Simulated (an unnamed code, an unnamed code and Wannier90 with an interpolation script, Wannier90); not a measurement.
**From a coarse GW mesh to bands everywhere: Cu2O (Cuprite)**

Wanted: quasiparticle gap and band widths of Cu2O (Cuprite) over the whole zone.

Calculated with the unnamed code; LDA, Wannier functions and G0W0, plane waves, PAW.

Most raw output is cut from this account.

The database entry behind the starting cell differs from later determinations by our own check (0.1 to 0.3 % short, probably kX units), so it need not match the best structure at ambient conditions.

In doubt: one-shot GW on d or f shells is unsure (step 5), so the values of those runs are not to be relied on.

### Step 1. The starting structure

The structure is cubic, space group Pn-3m (No. 224). Conventional cell: a = 4.260 Å, b = 4.260 Å, c = 4.260 Å, α = 90.00°, β = 90.00°, γ = 90.00°. Cu has 2 O at 1.84 Å nearest. Nearest to O lie 4 Cu at 1.84 Å. Farther neighbours and most contacts between anions are not listed.

The cell and positions come from the Crystallography Open Database and are kept as given unless a step says otherwise. The default PAW set here is soft_2. Its files were made with PBE.

### Step 2. LDA bands

The cheap functional maps the bands first; the places of the edges decide which points the dearer methods must see.

This step: DFT, LDA, plane waves, PAW.

File input.yaml:

```yaml
crystal:
  lattice:
    - [4.26, 0.0, 0.0]
    - [0.0, 4.26, 0.0]
    - [0.0, 0.0, 4.26]
  atoms:
    - { symbol: Cu, position: [0.25, 0.25, 0.25] }
    - { symbol: Cu, position: [0.25, 0.75, 0.75] }
    - { symbol: Cu, position: [0.75, 0.75, 0.25] }
    - { symbol: Cu, position: [0.75, 0.25, 0.75] }
    - { symbol: O, position: [0.0, 0.0, 0.0] }
    - { symbol: O, position: [0.5, 0.5, 0.5] }
kpoints:
  mp_grid: { grid: [4, 4, 4] }
  band_path:
    path:
      - [[0.0, 0.0, 0.0], [0.0, 0.5, 0.0], [0.5, 0.5, 0.0], [0.0, 0.0, 0.0], [0.5, 0.5, 0.5], [0.0, 0.5, 0.0]]
      - [[0.5, 0.5, 0.5], [0.5, 0.5, 0.0]]
    npoints: 10
hamiltonian:
  xc: lda
scf:
  occupations: { method: fermi_dirac, width: 0.02 }
  n_extra_bands: 41
output:
  eigenvalues: true
  fatbands: true
  write_density: true
  write_potential: true
  elf: true
  volumetric_format: npy
```

Command:

```bash
> dft run input.yaml --threads 8 --pin off --max-ram 18432MiB --backend cpu --events-out ev --progress --plain --runs-dir out
```

Run time: 3.8 s. Hardware: 8 threads of Arm Neoverse V1, shared host; peak memory 0.64 GiB; 28 s of CPU time.

This step gave:

- filled bands: 44
- gap: 0.5375 eV
- valence top at: Γ
- conduction bottom at: Γ
- least direct gap: 0.5375 eV

The gap is direct, at Γ.

ELF in the ac plane at fractional y = 0.250, with atoms of Cu within 0.2 Å of it. It is the smooth field of the valence electrons, not physical close to the nuclei.

Values, 14 rows by 14 columns, each cell a mean:
```
0.28 0.23 0.14 0.11 0.12 0.12 0.13 0.16 0.18 0.19 0.20 0.17 0.14 0.19
0.17 0.16 0.10 0.07 0.07 0.09 0.12 0.17 0.20 0.25 0.34 0.31 0.18 0.14
0.12 0.10 0.06 0.04 0.04 0.07 0.12 0.16 0.22 0.43 0.73 0.66 0.31 0.17
0.14 0.10 0.05 0.03 0.04 0.07 0.11 0.14 0.21 0.48 0.81 0.73 0.34 0.20
0.15 0.11 0.06 0.05 0.06 0.10 0.14 0.13 0.16 0.29 0.48 0.43 0.25 0.19
0.15 0.12 0.11 0.10 0.10 0.16 0.23 0.22 0.15 0.16 0.21 0.22 0.20 0.18
0.14 0.15 0.15 0.14 0.12 0.17 0.28 0.31 0.22 0.13 0.14 0.16 0.17 0.16
0.16 0.18 0.19 0.20 0.17 0.14 0.19 0.28 0.23 0.14 0.11 0.12 0.12 0.13
0.17 0.20 0.25 0.34 0.31 0.18 0.14 0.17 0.16 0.10 0.07 0.07 0.09 0.12
0.16 0.22 0.43 0.73 0.66 0.31 0.17 0.12 0.10 0.06 0.04 0.04 0.07 0.12
0.14 0.21 0.48 0.81 0.73 0.34 0.20 0.14 0.10 0.05 0.03 0.04 0.07 0.11
0.13 0.16 0.29 0.48 0.43 0.25 0.19 0.15 0.11 0.06 0.05 0.06 0.10 0.14
0.22 0.15 0.16 0.21 0.22 0.20 0.18 0.15 0.12 0.11 0.10 0.10 0.16 0.23
0.31 0.22 0.13 0.14 0.16 0.17 0.16 0.14 0.15 0.15 0.14 0.12 0.17 0.28
```
Columns run along a (4.3 Å), rows up along c (4.3 Å). Atoms in or near the plane, at fractional coordinates: Cu at (0.25, 0.25), Cu at (0.75, 0.75).

Electrostatic potential energy in the ac plane at fractional y = 0.250, with atoms of Cu within 0.2 Å of it. With pseudopotentials it is smooth inside the atoms' cores, unlike the true potential.

Ten even steps from '_' (-44 eV) to '@' (15 eV), each cell a mean:
```
@@@@@@@@@@@@@@@@%%##****%%@@
@@@@@@@@@@@@@@@@##--..::==%%
@@@@@@@@@@@@@@%%++______::**
@@@@@@@@@@@@@@%%==______..**
@@@@@@@@@@@@@@%%**::____--##
@@@@@@@@@@@@@@@@%%**==++##%%
@@@@@@@@@@@@@@@@@@%%%%%%@@@@
@@%%##****%%@@@@@@@@@@@@@@@@
@@##--..::==%%@@@@@@@@@@@@@@
%%++______::**@@@@@@@@@@@@@@
%%==______..**@@@@@@@@@@@@@@
%%**::____--##@@@@@@@@@@@@@@
@@%%**==++##%%@@@@@@@@@@@@@@
@@@@%%%%%%@@@@@@@@@@@@@@@@@@
```
Columns run along a (4.3 Å; values clipped at the 3rd and 97th percentile), rows up along c (4.3 Å). Atoms in or near the plane, at fractional coordinates: Cu at (0.25, 0.25), Cu at (0.75, 0.75).

### Step 3. Overlaps and projections on 8×8×8

This step: overlaps and projections of LDA states for Wannier90, plane waves, PAW.

input.yaml, the sections that differ from step 2:

```yaml
kpoints:
  mp_grid: { grid: [4, 4, 4] }
scf:
  occupations: { method: fixed }
  n_extra_bands: 41
output:
  wannier:
    kmesh: [8, 8, 8]
    projections:
      - { species: Cu, l: s, shell: 4 }
      - { species: Cu, l: d, shell: 3 }
      - { species: O, l: p, shell: 2 }
    minimise: false
    seedname: w
    disentanglement: { window: [2.94, 19.92], frozen_window: [2.94, 11.68] }
# crystal, hamiltonian: as in step 2
```

Wall time 13 s (8 threads); peak memory 1.6 GiB; 61 s of CPU time.

### Step 4. Wannier functions by Wannier90 (Cu:4s Cu:3d O:2p) on 8×8×8

Localised functions give a small Hamiltonian that interpolates between mesh points at no cost.

This step: maximally localised Wannier functions from the overlaps of LDA states (plane waves, PAW).

File w.win:

```
num_iter = 1200
conv_tol = 1.0e-8
conv_window = 5
dis_num_iter = 4000
dis_conv_tol = 1.0e-8
dis_mix_ratio = 0.7
write_hr = true
use_ws_distance = false
num_print_cycles = 50
! dft wannier90 interface
! projections by site (counted from 0) and shell: 0 4S, 1 4S, 2 4S, 3 4S, 0 3D, 1 3D, 2 3D, 3 3D, 4 2P, 5 2P
! states of the run's bands (counted from 1): 1-54
num_bands = 54
num_wann  = 30
dis_win_min = 2.94
dis_win_max = 19.92
dis_froz_min = 2.94
dis_froz_max = 11.68
guiding_centres = true

begin unit_cell_cart
Ang
                     4.26                      0.0                      0.0
                      0.0                     4.26                      0.0
                      0.0                      0.0                     4.26
end unit_cell_cart

begin atoms_frac
Cu                      0.25                     0.25                     0.25
Cu                      0.25                     0.75                     0.75
Cu                      0.75                     0.75                     0.25
Cu                      0.75                     0.25                     0.75
O                        0.0                      0.0                      0.0
O                        0.5                      0.5                      0.5
end atoms_frac

mp_grid = 8 8 8

[... the mesh's points ...]
```

Command:

```bash
> OMP_NUM_THREADS=1 mpirun -n 8 wannier90.x w > wannier90.x.log
```

Numbers from this step:

| Quantity | Value |
| --- | --- |
| gauge-invariant spread | 30.04 Å² |
| diagonal spread | 6.90e-4 Å² |
| off-diagonal spread | 1.910 Å² |
| total spread | 31.95 Å² |
| disentanglement steps | 141 |
| r.m.s. interpolation error | 0.005492 eV |
| r.m.s. error near the gap | 0.008028 eV |

Near the gap the model misses directly solved bands by 8.0 meV r.m.s. and by 85 meV at most in the window tested. This tests the starting bands, not the corrections carried with them.

Wannier functions, by row:

| function | x (Å) | y (Å) | z (Å) | spread (Å²) | nearest atom | distance (Å) |
| --- | --- | --- | --- | --- | --- | --- |
| 1 | 1.065 | 1.065 | 1.065 | 4.191 | Cu1 | 0 |
| 2 | 1.065 | 3.195 | 3.195 | 4.191 | Cu2 | 0 |
| 3 | 3.195 | 3.195 | 1.065 | 4.191 | Cu3 | 0 |
| 4 | 3.195 | 1.065 | 3.195 | 4.191 | Cu4 | 0 |
| 5 | 1.065 | 1.065 | 1.065 | 0.431 | Cu1 | 0 |
| 6 | 1.065 | 1.065 | 1.065 | 0.532 | Cu1 | 0 |
| 7 | 1.065 | 1.065 | 1.065 | 0.532 | Cu1 | 0 |
| 8 | 1.065 | 1.065 | 1.065 | 0.431 | Cu1 | 0 |
| 9 | 1.065 | 1.065 | 1.065 | 0.532 | Cu1 | 0 |
| 10 | 1.065 | 3.195 | 3.195 | 0.431 | Cu2 | 0 |
| 11 | 1.065 | 3.195 | 3.195 | 0.532 | Cu2 | 0 |
| 12 | 1.065 | 3.195 | 3.195 | 0.532 | Cu2 | 0 |
| 13 | 1.065 | 3.195 | 3.195 | 0.431 | Cu2 | 0 |
| 14 | 1.065 | 3.195 | 3.195 | 0.532 | Cu2 | 0 |
| 15 | 3.195 | 3.195 | 1.065 | 0.431 | Cu3 | 0 |
| 16 | 3.195 | 3.195 | 1.065 | 0.532 | Cu3 | 0 |
| 17 | 3.195 | 3.195 | 1.065 | 0.532 | Cu3 | 0 |
| 18 | 3.195 | 3.195 | 1.065 | 0.431 | Cu3 | 0 |
| 19 | 3.195 | 3.195 | 1.065 | 0.532 | Cu3 | 0 |
| 20 | 3.195 | 1.065 | 3.195 | 0.431 | Cu4 | 0 |
| 21 | 3.195 | 1.065 | 3.195 | 0.532 | Cu4 | 0 |
| 22 | 3.195 | 1.065 | 3.195 | 0.532 | Cu4 | 0 |
| 23 | 3.195 | 1.065 | 3.195 | 0.431 | Cu4 | 0 |
| 24 | 3.195 | 1.065 | 3.195 | 0.532 | Cu4 | 0 |
| 25 | 0 | 0 | 0 | 0.893 | O5 | 0 |
| 26 | 0 | 0 | 0 | 0.893 | O5 | 0 |
| 27 | 0 | 0 | 0 | 0.893 | O5 | 0 |
| 28 | 2.13 | 2.13 | 2.13 | 0.893 | O6 | 0 |
| 29 | 2.13 | 2.13 | 2.13 | 0.893 | O6 | 0 |
| 30 | 2.13 | 2.13 | 2.13 | 0.893 | O6 | 0 |

Frozen up to 1.14 eV; above it the model need not follow the bands. Electronic bands along the path, in eV, zero at the valence-band top:

| point | band 41 | band 42 | band 43 | band 44 | band 45 | band 46 | band 47 | band 48 |
| --- | --- | --- | --- | --- | --- | --- | --- | --- |
| Γ | -1.55 | 0.00 | 0.00 | 0.00 | 0.54 | 7.84 | 7.84 | 7.84 |
| halfway | -1.54 | -1.37 | -0.15 | -0.15 | 1.06 | 3.98 | 7.58 | 7.58 |
| X | -1.18 | -1.18 | -0.41 | -0.41 | 2.27 | 2.27 | 7.29 | 7.29 |
| halfway | -1.23 | -1.23 | -0.55 | -0.55 | 2.32 | 2.32 | 5.44 | 5.44 |
| M | -1.20 | -1.20 | -0.67 | -0.67 | 1.89 | 1.89 | 4.80 | 4.80 |
| halfway | -1.48 | -1.24 | -0.58 | -0.29 | 1.47 | 3.99 | 4.23 | 6.66 |
| Γ | -1.55 | 0.00 | 0.00 | 0.00 | 0.54 | 7.84 | 7.84 | 7.84 |
| halfway | -1.48 | -0.86 | -0.86 | -0.48 | 1.86 | 4.38 | 4.38 | 4.57 |
| R | -1.02 | -0.57 | -0.57 | -0.57 | 4.84 | 4.84 | 4.84 | 7.60 |
| halfway | -1.27 | -1.08 | -0.71 | -0.58 | 2.30 | 3.13 | 4.46 | 5.45 |
| X | -1.18 | -1.18 | -0.41 | -0.41 | 2.27 | 2.27 | 7.29 | 7.29 |
| jump to R | -1.02 | -0.57 | -0.57 | -0.57 | 4.84 | 4.84 | 4.84 | 7.60 |
| halfway | -0.95 | -0.95 | -0.88 | -0.60 | 2.52 | 3.53 | 4.84 | 4.84 |
| M | -1.20 | -1.20 | -0.67 | -0.67 | 1.89 | 1.89 | 4.80 | 4.80 |

The same for Kohn-Sham, solved directly:

| point | band 41 | band 42 | band 43 | band 44 | band 45 | band 46 | band 47 | band 48 |
| --- | --- | --- | --- | --- | --- | --- | --- | --- |
| Γ | -1.55 | 0.00 | 0.00 | 0.00 | 0.54 | 1.20 | 1.20 | 7.84 |
| X | -1.18 | -1.18 | -0.41 | -0.41 | 2.26 | 2.26 | 4.20 | 4.20 |
| M | -1.20 | -1.20 | -0.67 | -0.67 | 1.89 | 1.89 | 3.83 | 3.83 |
| Γ | -1.55 | 0.00 | 0.00 | 0.00 | 0.54 | 1.20 | 1.20 | 7.84 |
| R | -1.02 | -0.57 | -0.57 | -0.57 | 2.41 | 2.41 | 2.41 | 4.84 |
| X | -1.18 | -1.18 | -0.41 | -0.41 | 2.26 | 2.26 | 4.20 | 4.20 |
| R | -1.02 | -0.57 | -0.57 | -0.57 | 2.41 | 2.41 | 2.41 | 4.84 |
| M | -1.20 | -1.20 | -0.67 | -0.67 | 1.89 | 1.89 | 3.83 | 3.83 |

### Step 5. G0W0 at every point of the mesh: 4×4×4 mesh, 322 empty bands, screening to 150 eV

Now the one-shot GW correction: screening in the RPA, then the self-energy of the levels asked for.

This step: G0W0 on LDA, plane waves, PAW.

input.yaml, the sections that differ from step 3:

```yaml
scf:
  occupations: { method: fixed }
gw:
  n_empty_bands: 322
  ecut_chi: 150.0
  qp_bands: [v26, c1]
  screening: { model: contour_deformation }
# crystal, kpoints, hamiltonian: as in step 3
# output: removed
```

Command:

```bash
> dft run input.yaml --threads 8 --pin off --max-ram 18432MiB --backend cpu --events-out ev --progress --plain --runs-dir out
```

The job ended after 3.8 min (8 threads; peak memory 1.9 GiB).

Numbers from this step:

```yaml
bands_summed: 366
rpa_eps_infinity_on_this_mesh_eigenvalues: 11.37, 11.37, 11.37
plane_waves_in_the_screening_matrix: 341
q_points_in_the_mesh: 64
g0w0_gap_on_the_mesh: 1.383 eV
k_of_the_valence_top: 0, 0, 0
k_of_the_conduction_bottom: 0, 0, 0
starting_gap_on_the_mesh: 0.5375 eV
z_at_the_valence_top: 0.6595
z_at_the_conduction_bottom: 0.6769
least_direct_g0w0_gap_on_the_computed_points: 1.383 eV
```

The gap on the mesh goes from 0.54 eV to 1.38 eV, a correction of +0.85 eV. Between the two edge states, bare exchange in place of the xc potential would open the gap by 8.70 eV, and correlation takes back 7.86 eV.

### Step 6. Interpolating the corrections

A script adds the corrections, carried to the Wannier functions and back, to the LDA levels, along the path and on a 13×13×13 mesh.

- G0W0 gap over the zone: 1.383 eV
- valence top at: Γ
- conduction bottom at: Γ
- starting gap over the zone: 0.538 eV
- least direct G0W0 gap: 1.383 eV
- G0W0 gap on the mesh: 1.383 eV
- valence width, start: 7.456 eV
- valence width, G0W0: 7.467 eV
- gap by a rigid shift: 1.384 eV

Levels solved directly plus the interpolated quasiparticle correction. Limits: finite bands, cutoff and mesh; d shell near the gap, gap tends to lie low. The quasiparticle bands at the labelled points (eV, zero at the valence-band top of each set):

| point | band 41 | band 42 | band 43 | band 44 | band 45 |
| --- | --- | --- | --- | --- | --- |
| Γ | -1.66 | 0.00 | 0.00 | 0.00 | 1.38 |
| halfway | -1.59 | -1.45 | -0.14 | -0.14 | 1.88 |
| X | -1.25 | -1.25 | -0.37 | -0.37 | 2.86 |
| halfway | -1.30 | -1.30 | -0.53 | -0.53 | 2.83 |
| M | -1.27 | -1.27 | -0.66 | -0.66 | 2.55 |
| halfway | -1.51 | -1.32 | -0.61 | -0.27 | 2.19 |
| Γ | -1.66 | 0.00 | 0.00 | 0.00 | 1.38 |
| halfway | -1.44 | -0.92 | -0.92 | -0.43 | 2.52 |
| R | -0.80 | -0.64 | -0.64 | -0.64 | 3.00 |
| halfway | -1.31 | -1.16 | -0.62 | -0.60 | 2.90 |
| X | -1.25 | -1.25 | -0.37 | -0.37 | 2.86 |
| jump to R | -0.80 | -0.64 | -0.64 | -0.64 | 3.00 |
| halfway | -1.02 | -1.02 | -0.71 | -0.66 | 2.33 |
| M | -1.27 | -1.27 | -0.66 | -0.66 | 2.55 |

The same for LDA:

| point | band 41 | band 42 | band 43 | band 44 | band 45 |
| --- | --- | --- | --- | --- | --- |
| Γ | -1.55 | 0.00 | 0.00 | 0.00 | 0.54 |
| X | -1.18 | -1.18 | -0.41 | -0.41 | 2.26 |
| M | -1.20 | -1.20 | -0.67 | -0.67 | 1.89 |
| Γ | -1.55 | 0.00 | 0.00 | 0.00 | 0.54 |
| R | -1.02 | -0.57 | -0.57 | -0.57 | 2.41 |
| X | -1.18 | -1.18 | -0.41 | -0.41 | 2.26 |
| R | -1.02 | -0.57 | -0.57 | -0.57 | 2.41 |
| M | -1.20 | -1.20 | -0.67 | -0.67 | 1.89 |

Minima of the lowest conduction band, from levels solved directly at the displaced points, plus the interpolated correction; masses are left empty at degenerate points, on flat bands and where the interpolated correction rules the curvature; G0W0 masses are rough. Conduction valleys, by row:

| point | k (reciprocal lattice) | valleys in the zone | G0W0 level above the valence top (eV) | LDA level above the valence top (eV) | G0W0 principal masses (m_e) | LDA principal masses (m_e) |
| --- | --- | --- | --- | --- | --- | --- |
| Γ | 0.000 0.000 0.000 | 1 | 1.383 | 0.538 | 0.859 0.859 0.859 | 0.936 0.936 0.936 |
| - | 0.500 0.500 0.117 | 6 | 2.195 | 1.582 | 0.523 0.644 0.644 | 0.517 0.583 0.583 |

Second differences of levels solved directly at the displaced points, plus the interpolated correction, at the quasiparticle band edges; no spin-orbit coupling; left empty where the band is flat or the interpolated correction rules the curvature. Effective masses, by row:

| carrier | point | Cartesian direction | band | LDA mass (m_e) | G0W0 mass (m_e) |
| --- | --- | --- | --- | --- | --- |
| hole | Γ | 100 | 44 | 3.233 | 3.274 |
| hole | Γ | 100 | 43 | 3.233 | 3.274 |
| hole | Γ | 100 | 42 | 0.135 | 0.133 |
| hole | Γ | 010 | 44 | 3.233 | 3.274 |
| hole | Γ | 010 | 43 | 3.233 | 3.274 |
| hole | Γ | 010 | 42 | 0.135 | 0.133 |
| hole | Γ | 001 | 44 | 3.233 | 3.274 |
| hole | Γ | 001 | 43 | 3.233 | 3.274 |
| hole | Γ | 001 | 42 | 0.135 | 0.133 |
| hole | Γ | 110 | 44 | 3.233 | 3.274 |
| hole | Γ | 110 | 43 | 0.476 | 0.461 |
| hole | Γ | 110 | 42 | 0.178 | 0.176 |
| hole | Γ | 111 | 44 | 3.029 | 2.656 |
| hole | Γ | 111 | 43 | 0.26 | 0.257 |
| hole | Γ | 111 | 42 | 0.26 | 0.257 |
| electron | Γ | 100 | 45 | 0.936 | 0.858 |
| electron | Γ | 010 | 45 | 0.936 | 0.858 |
| electron | Γ | 001 | 45 | 0.936 | 0.858 |
| electron | Γ | 110 | 45 | 0.936 | 0.858 |
| electron | Γ | 111 | 45 | 0.936 | 0.858 |

Corrections by starting level (eV, on the run's own energy scale, so only their differences matter):

| start | correction |
| --- | --- |
| -7.46 | −0.03 |
| -7.33 | −0.01 |
| -7.17 | −0.01 |
| -6.72 | +0.07 |
| -6.27 | −0.03 |
| -5.77 | −0.19 |
| -5.67 | −0.18 |
| -5.29 | −0.13 |
| -1.73 | −0.12 |
| -1.55 | −0.12 |
| -1.24 | −0.09 |
| -0.95 | −0.10 |
| -0.58 | −0.05 |
| -0.41 | +0.02 |
| 0.00 | −0.02 |
| 0.54 | +0.83 |
| 2.30 | +0.59 |

### Step 7. What came out

| Quantity | Value |
| --- | --- |
| LDA gap | 0.54 eV |
| G0W0 gap over the zone | 1.38 eV, direct |
| least direct G0W0 gap, in the model | 1.38 eV |
| GW settings | 4×4×4 mesh, 322 empty bands, screening to 150 eV |
| known limits | not at the basis limit; d shell near the gap, gap tends to lie low; coarse k mesh |

**Reading.** The Wannier model follows the LDA bands to 8 meV r.m.s. near the gap, and misses by up to 85 meV in the window tested, so levels away from the edges are rougher. The G0W0 gap over the zone is 1.38 eV, direct, from Γ to Γ; on the mesh alone it is 1.38 eV, nearly the same. The valence width in the model goes from 7.46 eV to 7.47 eV. At the band edge the lightest electron mass is 0.94 m_e at the start and 0.86 m_e in G0W0; the G0W0 masses rest on corrections from the 4×4×4 mesh alone and are rough. Bands and cutoff are finite, so the gap is not at the basis limit. The miss can reach some tenths of an eV and take either sign; the mesh is an error of its own. Above the frozen window of the model the interpolated levels need not meet the computed ones, even at points of the mesh. The 4×4×4 mesh is coarse for this cell (its supercell is 17 Å along the shortest edge). The RPA ε∞ on it, from the LDA start, is 11.37; such meshes misread the long-range screening, most where the gap is narrow. A d shell, filled or nearly so, lies near the gap. One-shot GW converges very slowly in bands there, not always from below, and on a semilocal start the gap tends to come out low; starts rich in exact exchange can overshoot instead.

[Paths, hosts, dates, memory and timing lines, banners, echoed tables and standing remarks are left out of the program output.]

[Logs are printed without paths, hosts, clocks, repeated set-up lines and the standing remarks that a program may print on its own settings, such as how far it seeks lower states.]

[Runs of the session that timed out or met a known fault of the program may be left out.]

[Hosts, paths, dates, database ids (printed as entryN), source tags and the programs' standing remarks are cut or masked in the printed files.]
